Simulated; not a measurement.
# Charge state 0 of Mn_Al in AlP (F-43m), part 2 of 2

Wanted: the geometry of Mn_Al at charge 0 in AlP (F-43m), and the states that it brings. We take a cell of 64 host atoms with 1 Al taken out and 1 Mn put in.

Plane-wave PAW DFT, HSE06; relaxation and single points of a defect supercell.

So far: Starting point; Relaxation, HSE06.

In doubt: the hybrid run may have settled on a false gap or state (step 2), so the values of those runs are not to be relied on; a hybrid run on one k-point (steps 2, 3), which bears on gaps, levels and energies.

## Step 2: Relaxation, HSE06 (continued)

Level of this step: plane-wave PAW DFT, HSE06; relaxation of all atoms of a defect supercell.

Relaxation path:

```
step  energy less that of the first step (eV)  largest force component (eV/Å)
   1                                   0.0000                          1.1659
   2                                  -0.9179                          0.3358
   3                                  -1.0185                          0.1161
   4                                  -1.0102                          0.1677
   5                                  -1.0231                          0.0148
   6                                  -1.0233                          0.0080
```

Relaxation step 4 was tried and not accepted.

The atoms that moved most (Å, from the sites as typed, ahead of the random displacement, the mean shift of all atoms taken out):

```
atom      dx      dy      dz  length
 P53   0.053   0.022  -0.055   0.080
 P31  -0.045  -0.020  -0.060   0.078
 P46   0.060  -0.018   0.044   0.077
  P8  -0.053   0.012   0.050   0.074
Al60   0.036   0.013  -0.035   0.052
Al28  -0.035  -0.005  -0.034   0.049
Al44   0.033  -0.003   0.035   0.048
Al12  -0.032  -0.002   0.032   0.046
```

The largest force component ends at 0.0080 eV/Å, within the tolerance of 0.01 eV/Å. The energy fell by 1.02 eV, counted from the randomly displaced start.

Neighbours of Mn57 at the end:

```
atom  distance (Å)
  P8         2.417
 P46         2.419
 P31         2.420
 P53         2.424
Al42         3.845
Al27         3.846
Al34         3.852
Al51         3.853
Al19         3.855
Al50         3.855
Al58         3.861
Al59         3.862
Al12         3.908
```

## Step 3: Levels and charges at this geometry

This run also reports how far each state near the gap is spread, and the spin density at the nuclei.

The input, q0_M4.point/input.yaml:

```yaml
crystal:
  checkpoint: "../q0_M4.relax_smeared.run"
  host: checkpoint
basis:
  ecutwfc: 420
  xc_grid: 2
hamiltonian:
  xc: hse06
kpoints:
  mp_grid: { grid: [1, 1, 1] }
magnetization:
  spin_polarized: true
  initial_magnetization: 4
  spin_locking: { lock_magnetization: hard }
scf:
  occupations: { method: fermi_dirac, width: 0.01 }
  max_iter: 60
output:
  forces: true
  eigenvalues: true
  charged_corrections:
    epsilon: 8.28
    static_epsilon: 10.4
    defect_position: [0.5, 0.5, 0.5]
  eigenstates: { localisation: true }
  populations: true
  efg: {}
  write_density: true
  write_potential: true
  volumetric_format: npy
checkpoint:
  read: "../q0_M4.relax_smeared.run"
  write: "../q0_M4.point.run"
  compress: false
  write_wavefunctions: false
  write_every: 100000
```

Command:

```bash
> dft run input.yaml --threads 4 --pin off --max-ram 11304MiB --backend cpu --events-out ev --progress --plain --runs-dir out
```

Numbers of over 12 decimals in the logs are rounded to 6 here.

Log:

```text
[...]
crystal.checkpoint: the structure is that of <dir>, a `relax` run, at its step 6: its result, under hse06 at a charge of 0 e; 64 atoms read, 1 with a starting moment; crystal.structure_sha256 for this input is
[...]
Crystal: 64 atoms, lattice volume = 1309.339 Å³
Basis set: ecut = 420 eV, 25677 PW (Γ), exchange–correlation on 150×150×150 points (8 copies of the dense FFT grid, shifted against one another)
Bands: 200, of which v1, the nominal top of the filled ones, is band 134 counted from 1 (133 counted from 0)
Symmetry: 1 space group operations
[...]
k-points: 1
[...]
Stability of the state it starts from, as read at its close in the collinear treatment: not read, because the functional holds exact exchange (a hybrid, or Hartree-Fock), whose exchange loop this test does not read (fock_operator); its run was given moments
[...]
Frozen-core exchange: fock
[...]
SCF iter   2: F=-44809.990191 eV  HF=-44809.990191 eV  |F-HF|=2.91e-11  |Δ(HF+E_count)|=  2.18e-11  Δρ=7.76e-8 (↑7.76e-8 ↓4.50e-8)  dr2=9.42e-11  dr2_m=3.70e-11  M=4.000 μB ∫|m|=5.420 μB  ethr=6.12e-12 (applied; sched 1.00e-12)  ⟨swp⟩=2.0  Hψ=668  notcnv=0
SCF 1 converged in 2 iterations: F = -44809.990191 eV  dr2 = 9.42e-11
[...]
hybrid outer 1: dexx = +5.082e-11 eV, tail = 2.94e-10 eV
[...]
SCF iter   1: F=—  HF=-44809.990191 eV  |F-HF|=—  |Δ(HF+E_count)|=         —  Δρ=9.71e-8 (↑9.71e-8 ↓5.21e-8)  dr2=2.24e-10  dr2_m=4.71e-11  M=4.000 μB ∫|m|=5.420 μB  β_m=0.30  ethr=1.01e-11 (applied; sched 1.00e-12)  ⟨swp⟩=16.0  Hψ=1111  notcnv=0
SCF iter   2: F=-44809.990191 eV  HF=-44809.990191 eV  |F-HF|=1.46e-11  |Δ(HF+E_count)|=  1.46e-11  Δρ=7.11e-8 (↑7.11e-8 ↓3.95e-8)  dr2=6.73e-11  dr2_m=3.09e-11  M=4.000 μB ∫|m|=5.420 μB  ethr=6.12e-12 (applied; sched 1.00e-12)  ⟨swp⟩=2.0  Hψ=668  notcnv=0
SCF 2 converged in 2 iterations: F = -44809.990191 eV  dr2 = 6.73e-11
[...]
Magnetization: 4.0000 μB (136.0000 up, 132.0000 down)
Absolute magnetization: 5.4256 μB (∫|ρ↑−ρ↓|, with the PAW one-centre terms)
[...]
Per-site moments (μB) at R_I (Å): [(-0.000134673, 0.976656), (-0.000102059, 0.975581), (-7.827225043358928e-5, 0.975642), [... 61 left out ...]
Free energy (F): -44809.990191 eV
[...]
Internal energy: -44809.990191 eV  (E = F + TS)
E sigma→0 (E₀):  -44809.990191 eV
Fermi energy:    5.141865 (↑ 5.141865, ↓ 5.713822) eV
[...]
--- Forces (eV/Å), atoms counted from 1 ---
  atom   1  Al    -0.00110436    -0.00168157     0.00071740
  atom   2  Al    -0.00061246    -0.00115224     0.00126733
  [... 5 atoms left out ...]
  atom   8  P     -0.00091914     0.00804169     0.00604175
  [... 18 atoms left out ...]
  atom  27  Al     0.00224901    -0.00139655    -0.00361966
  [... 3 atoms left out ...]
  atom  31  P     -0.00359730    -0.00163274     0.00373921
  [... 10 atoms left out ...]
  atom  42  Al     0.00050128     0.00173651     0.00009492
  [... 3 atoms left out ...]
  atom  46  P     -0.00521178    -0.00182365     0.00692474
  [... 3 atoms left out ...]
  atom  50  Al     0.00521652     0.00094892    -0.00107950
  atom  51  Al    -0.00207943     0.00307876    -0.00641592
  [... 1 atom left out ...]
  atom  53  P     -0.00321688     0.00521482     0.00205615
  [... 3 atoms left out ...]
  atom  57  Mn     0.00480633    -0.00113066    -0.00615716
  atom  58  Al     0.00237193     0.00068257    -0.00319537
  [... 6 atoms left out ...]
  max |Σ_I F_I| component: 1.97e-6 eV/Å
--- PAW observables at the nuclei: V_zz in 10²¹ V/m², potentials from the cell's mean, atoms counted from 1 ---
  [... 14 lines on atoms farther from the defect left out ...]
  atom   8  P  V_zz =    -2.491509   η = 0.7621   by run symmetry: allowed
            electrostatic potential = -1493.357044 V   contact ρ = 15998.700075 e/Å³   contact ρ_s (e/Å³): all electrons -0.185942, valence -0.163203
  [... 36 lines on atoms farther from the defect left out ...]
  atom  27  Al V_zz =    +0.400062   η = 0.4370   by run symmetry: allowed
[...]
atom  31  P  V_zz =    +2.546241   η = 0.8321   by run symmetry: allowed
[...]
atom  42  Al V_zz =    +0.373405   η = 0.5825   by run symmetry: allowed
[...]
atom  46  P  V_zz =    +2.438315   η = 0.9323   by run symmetry: allowed
[...]
atom  50  Al V_zz =    +0.423408   η = 0.2967   by run symmetry: allowed
[...]
atom  51  Al V_zz =    +0.438182   η = 0.2478   by run symmetry: allowed
[...]
atom  53  P  V_zz =    +2.983508   η = 0.5798   by run symmetry: allowed
[...]
atom  57  Mn V_zz =    +2.799840   η = 0.1620   by run symmetry: allowed
[...]
atom  58  Al V_zz =    +0.314508   η = 0.8801   by run symmetry: allowed
[...]
--- Band table (eV) ---
[...]
--- Löwdin populations: 64 sites ---
  site symbol       q [e]    m [muB]
     0     Al      2.5593     0.0010
     1     Al      2.5586     0.0007
  [... 5 atoms left out ...]
     7      P      5.5246    -0.0577
  [... 18 atoms left out ...]
    26     Al      2.5744     0.0107
  [... 3 atoms left out ...]
    30      P      5.4982    -0.1066
  [... 10 atoms left out ...]
    41     Al      2.5741     0.0104
  [... 3 atoms left out ...]
    45      P      5.5054    -0.0932
  [... 3 atoms left out ...]
    49     Al      2.5744     0.0127
    50     Al      2.5746     0.0125
  [... 1 atom left out ...]
    52      P      5.4744    -0.1510
  [... 3 atoms left out ...]
    56     Mn     13.9056     4.3847
    57     Al      2.5728     0.0121
  [... 6 atoms left out ...]
  spilling = 0.007771 (of n_electrons = 268.000000)
```

Wall time 2.8 min (4 threads of Arm Neoverse V1, shared host); peak memory 2.7 GiB; 11 min of CPU time.

In the SCF lines HF is the Harris–Foulkes energy and dr2 the Hartree energy of the density residual, in eV; the loop may stop once dr2 is under the threshold and the program's other checks hold. Hψ counts applications of the Hamiltonian.

States next to the filling edge at the first k-point, on the run's own zero (eigenstates.tsv). The participation number counts the atoms that a state is spread over, of 64; bands count from 0.

```
spin  band  energy (eV)  occupation  participation  largest share on  share
down   126        3.774        1.00           46.7                P8   0.04
down   127        3.807        1.00           19.8               P46   0.11
down   128        3.814        1.00           17.5                P8   0.17
down   129        4.530        1.00           49.5               P13   0.03
down   130        4.556        1.00           49.7               P14   0.03
down   131        4.557        1.00           49.7               P37   0.03
down   132        6.871        0.00           57.8              Mn57   0.04
down   133        6.873        0.00           58.0              Mn57   0.04
down   134        6.884        0.00           58.5              Mn57   0.03
down   135        7.671        0.00           21.0              Mn57   0.19
down   136        7.686        0.00           20.0              Mn57   0.20
  up   130        3.862        1.00           31.8                P8   0.06
  up   131        4.296        1.00           33.3                P8   0.08
  up   132        4.298        1.00           33.6               P31   0.07
  up   133        4.379        1.00           44.1               P61   0.04
  up   134        4.882        1.00           20.5               P46   0.11
  up   135        4.883        1.00           20.4                P8   0.12
  up   136        5.394        0.00           12.2              Mn57   0.18
  up   137        6.937        0.00           58.7              Al10   0.02
  up   138        6.938        0.00           58.8               Al9   0.02
  up   139        6.943        0.00           59.1               Al1   0.02
  up   140        7.903        0.00           61.0              Al43   0.02
```

Under HSE06 at the zone centre alone, the highest filled state is spin up, spread over 20 of 64 atoms, and the lowest empty one, 0.51 eV above it, is spin up, spread over 12 of 64 atoms.

Löwdin populations of the atoms near the centre, and their excess over far atoms of the same element, which can also hold differences between inequivalent host sites (the log counts sites from 0):

```
atom  distance from the centre (Å)  electrons  excess
Mn57                          0.01     13.906       -
 P53                          2.41      5.474   0.101
 P31                          2.42      5.498   0.124
 P46                          2.42      5.505   0.132
  P8                          2.43      5.525   0.151
Al51                          3.85      2.575   0.014
Al50                          3.85      2.574   0.014
Al27                          3.85      2.574   0.014
```

The largest moments in the atoms' spheres: Mn57 3.99, P53 -0.08, P31 -0.06, P46 -0.06, P8 -0.04, P55 -0.01 μB.

Isotropic hyperfine couplings from the contact spin densities (Fermi contact term with core polarisation, no dipolar part), the largest:

```
atom  isotope  distance from the centre (Å)  contact spin density (e/Å³)  A (MHz)
Mn57     55Mn                          0.01                        -2.98   -122.1
 P53      31P                          2.41                       -0.291    -19.5
 P31      31P                          2.42                       -0.245    -16.4
 P46      31P                          2.42                       -0.229    -15.4
  P8      31P                          2.43                       -0.186    -12.5
Al50     27Al                          3.85                        0.134      5.8
Al51     27Al                          3.85                        0.134      5.8
Al58     27Al                          3.86                        0.128      5.5
Al59     27Al                          3.86                        0.126      5.4
Al27     27Al                          3.85                        0.125      5.4
```

Spin density in the ac plane at fractional y = 0.500, through the centre, with atoms of Al and Mn within 0.45 Å of it.

Ten even steps from '0' (0.0 e/Å³) to '9' (5.8 e/Å³), each cell a mean:
```
0000000000000000000000000000000
0000000000000000000000000000000
0000000000000000000000000000000
0000000000000000000000000000000
0000000000000000000000000000000
0000000000000000000000000000000
0000000000000000000000000000000
0000000000000000000000000000000
0000000000000000000000000000000
0000000000000000000000000000000
0000000000000012200000000000000
0000000000000049710000000000000
0000000000000026510000000000000
0000000000000000000000000000000
0000000000000000000000000000000
0000000000000000000000000000000
0000000000000000000000000000000
0000000000000000000000000000000
0000000000000000000000000000000
0000000000000000000000000000000
0000000000000000000000000000000
0000000000000000000000000000000
0000000000000000000000000000000
0000000000000000000000000000000
```
Columns run along a (10.9 Å), rows up along c (10.9 Å). Atoms in or near the plane, at fractional coordinates: Al at (0.00, 0.00), Al at (0.25, 0.25), Al at (0.00, 0.50), Al at (0.25, 0.75), Al at (0.50, 0.00), Al at (0.75, 0.25), Mn at (0.50, 0.50), Al at (0.75, 0.75).

Valence density in the ac plane at fractional y = 0.500, through the centre, with atoms of Al and Mn within 0.45 Å of it. It is the smooth field of the valence electrons, not physical close to the nuclei.

Ten steps, logarithmic in the rise over the least value, from '0' (0 e/Å³) to '9' (20 e/Å³), each cell a mean:
```
0011000000001100011100000001110
1111100000011111111100000001111
1111110000111111111111000111111
0001111111111000001111111111100
0000111001110000000111101111000
0000110000110000000011000110000
0000111000110000000011000110000
0000111111110000000111111111000
0011111111111000001111111111100
1111100000011111111110000011111
0111000000001256631100000001111
0011000000001489962100000000110
0011000000001379852100000000110
1111100000001134421100000001111
1111110000111111111111000111111
0001111111111000000111111111100
0000111001110000000011101111000
0000110000110000000011000110000
0000111001110000000011000110000
0000111111111000000111111111000
0011111111111100001111111111100
1111100000011111111110000011111
0111000000001110111100000001111
0011000000001100001000000000110
```
Columns run along a (10.9 Å), rows up along c (10.9 Å). Atoms in or near the plane, at fractional coordinates: Al at (0.00, 0.00), Al at (0.25, 0.25), Al at (0.00, 0.50), Al at (0.25, 0.75), Al at (0.50, 0.00), Al at (0.75, 0.25), Mn at (0.50, 0.50), Al at (0.75, 0.75).

Electrostatic potential energy in the ac plane at fractional y = 0.500, through the centre, with atoms of Al and Mn within 0.45 Å of it. With pseudopotentials it is smooth inside the atoms' cores, unlike the true potential.

Ten even steps from '0' (-13 eV) to '9' (10 eV), each cell a mean:
```
3127899999997213205899999998512
1368999999998631247899999998742
7788899999988877788889989998887
9999886556889999999887656788999
9999852111589999999873111378999
9999731451379999999851353058999
9999730330379999999861142168999
9999863113689999999975212578999
8898888778899998899988777888898
5678999999998765578999999998875
1147999999998400016899999998620
5216899999997100004899999998404
3127899999997200005899999998512
1368999999998621147899999998742
7888898889999887788999888998887
9999876556889999999987545788999
9999851111589999999873011378999
9999721551379999999850353058999
9999730330379999999861131168999
9999864224689999999875222578999
8898888778888988898888777888898
5678999999988765578899999998875
1147999999997411126899999998621
5216899999986125404899999998404
```
Columns run along a (10.9 Å; values clipped at the 3rd and 97th percentile), rows up along c (10.9 Å). Atoms in or near the plane, at fractional coordinates: Al at (0.00, 0.00), Al at (0.25, 0.25), Al at (0.00, 0.50), Al at (0.25, 0.75), Al at (0.50, 0.00), Al at (0.75, 0.25), Mn at (0.50, 0.50), Al at (0.75, 0.75).

From the caveats of place-levels on the HSE06 run of this state at the zone centre alone, each cut to its opening words:

- charge 0 (4 μB): its energy less the host's errs by more the larger the cell: their exchange is not summed between the same points
- charge 0 (4 μB): its only k-point is the zone centre, where a defect's energies can be off by tenths of an eV or more
- charge 0 (4 μB): flagged: stability check not made

## Step 4: Results

- charge: 0
- total moment: 4.00 μB, locked in the input
- energy gained in the first finished relaxation of this state as set up: 1.02 eV, from the randomly displaced start
- largest displacement from the ideal sites: 0.08 Å
- neighbours of Mn57: P 2.42, P 2.42, P 2.42, P 2.42, Al 3.85, Al 3.85, Al 3.85, Al 3.85, Al 3.85, Al 3.86, Al 3.86, Al 3.86 Å
- move of Mn57 off its site: 0.01 Å
- highest filled state at the first k-point: spin up, spread over 20 of 64 atoms
- lowest empty state at the first k-point: 0.51 eV above it, spin up, spread over 12 of 64 atoms
- largest moment in an atom's sphere: 3.99 μB on Mn57
- largest contact hyperfine coupling: -122 MHz (55Mn, Mn57)

At charge 0 the cell relaxes by 1.02 eV from its start (a figure that depends in part on that start) in its first finished relaxation; after the last one (HSE06) atoms stand up to 0.08 Å from the ideal sites; at the first k-point the highest filled state is spread over 20 of 64 atoms and the lowest empty one lies 0.51 eV above it. place-levels (HSE06) holds charge 0 at 4 μB. The energy fell by 1.023 eV from the randomly displaced start; against the sites as typed, P53 ends farthest off, by 0.08 Å, once the mean shift is taken out. What this leaves open: sampling at the zone centre alone can move energies of charged and open-shell states by tenths of an eV or more in cells of this size.

[Logs are printed without paths, hosts, clocks, repeated set-up lines and the standing remarks that a program may print on its own settings, such as how far it seeks lower states.]

[Hosts, paths, dates, database ids (printed as entryN), source tags and the programs' standing remarks are cut or masked in the printed files.]

[A defect's name tells the site on which it was built; relaxed atoms can leave that site.]

[For some hosts the program warned that the k-mesh of the response run may be too coarse for force constants and the static dielectric constant; such warnings are not shown here.]
